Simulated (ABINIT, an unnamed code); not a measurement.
Two runs on ZrSe2 (P-3m1).

```cif
data_structure
_symmetry_space_group_name_H-M 'P 1'
_symmetry_Int_Tables_number 1
_cell_length_a 3.7660
_cell_length_b 3.7660
_cell_length_c 6.1500
_cell_angle_alpha 90.000
_cell_angle_beta 90.000
_cell_angle_gamma 120.000
_cell_volume 75.54
loop_
_atom_site_label
_atom_site_type_symbol
_atom_site_fract_x
_atom_site_fract_y
_atom_site_fract_z
_atom_site_occupancy
Zr1 Zr 0.00000 0.00000 0.00000 1
Se2 Se 0.66667 0.33333 0.74195 1
Se3 Se 0.33333 0.66667 0.25805 1
```

 The runs that relaxed it are not among those shown.

The first (ABINIT, G0W0 on PBE, norm-conserving files, 3×3×2 mesh, 227 bands, screening to 176.9 eV, Godby-Needs plasmon pole) moved the gap on the mesh from 0.47 eV to 1.04 eV.

Question: What gap does the second give (ABINIT, G0W0 on PBE, norm-conserving files, 3×3×2 mesh, 227 bands, screening to 176.9 eV, Engel-Farid plasmon pole)?

1.13 eV, that is +0.09 eV from the first. These two treatments agree here; that need not hold for other pole counts or grids.

In the G0W0 run levels were corrected at 2 k points alone, so a gap called «on the mesh» is the least over those, and an edge elsewhere would be missed.

A denser mesh or path gives a starting gap of 0.19 eV: the GW mesh misses a band edge, so its gaps are not the fundamental one.

Measured cost of this study's runs, whether or not they are used above (ABINIT, PBE, ZrSe2, 3 atoms, cutoff 48 Ha), all on 8 MPI ranks of Arm Neoverse N1, shared host:

| run | k-mesh | bands | screening cutoff | frequencies | runs | wall time |
| --- | --- | --- | --- | --- | --- | --- |
| SCF | 6×6×4 | – | – | – | 1 | 96 s |
| states at fixed density | 3×3×2 | 565 | – | – | 1 | 20 min |
| screening | 3×3×2 | 227 | 6.5 Ha | plasmon pole | 1 | 3 min |
| G0W0 self-energy | 3×3×2 | 227 | 6.5 Ha | plasmon pole | 2 | 20 to 40 s each |

Each time is that of one step. Some steps read the files of earlier runs, which need not all be listed here.

[Paths, hosts, dates, memory and timing lines, banners, echoed tables and standing remarks are left out of the program output.]

[Logs are printed without paths, hosts, clocks, repeated set-up lines and the standing remarks that a program may print on its own settings, such as how far it seeks lower states.]

[Runs of the session that timed out or met a known fault of the program may be left out.]

[Hosts, paths, dates, database ids (printed as entryN), source tags and the programs' standing remarks are cut or masked in the printed files.]

[G0W0 gaps are taken among the corrected bands and points alone; a level outside them can change the order at an edge.]

[Where the unnamed code stands beside ABINIT at settings called matched, ABINIT's density can come from a denser mesh and the files from another edition; pairs whose starting gaps differed by over 0.03 eV were left out, so agreement reads better than it is.]
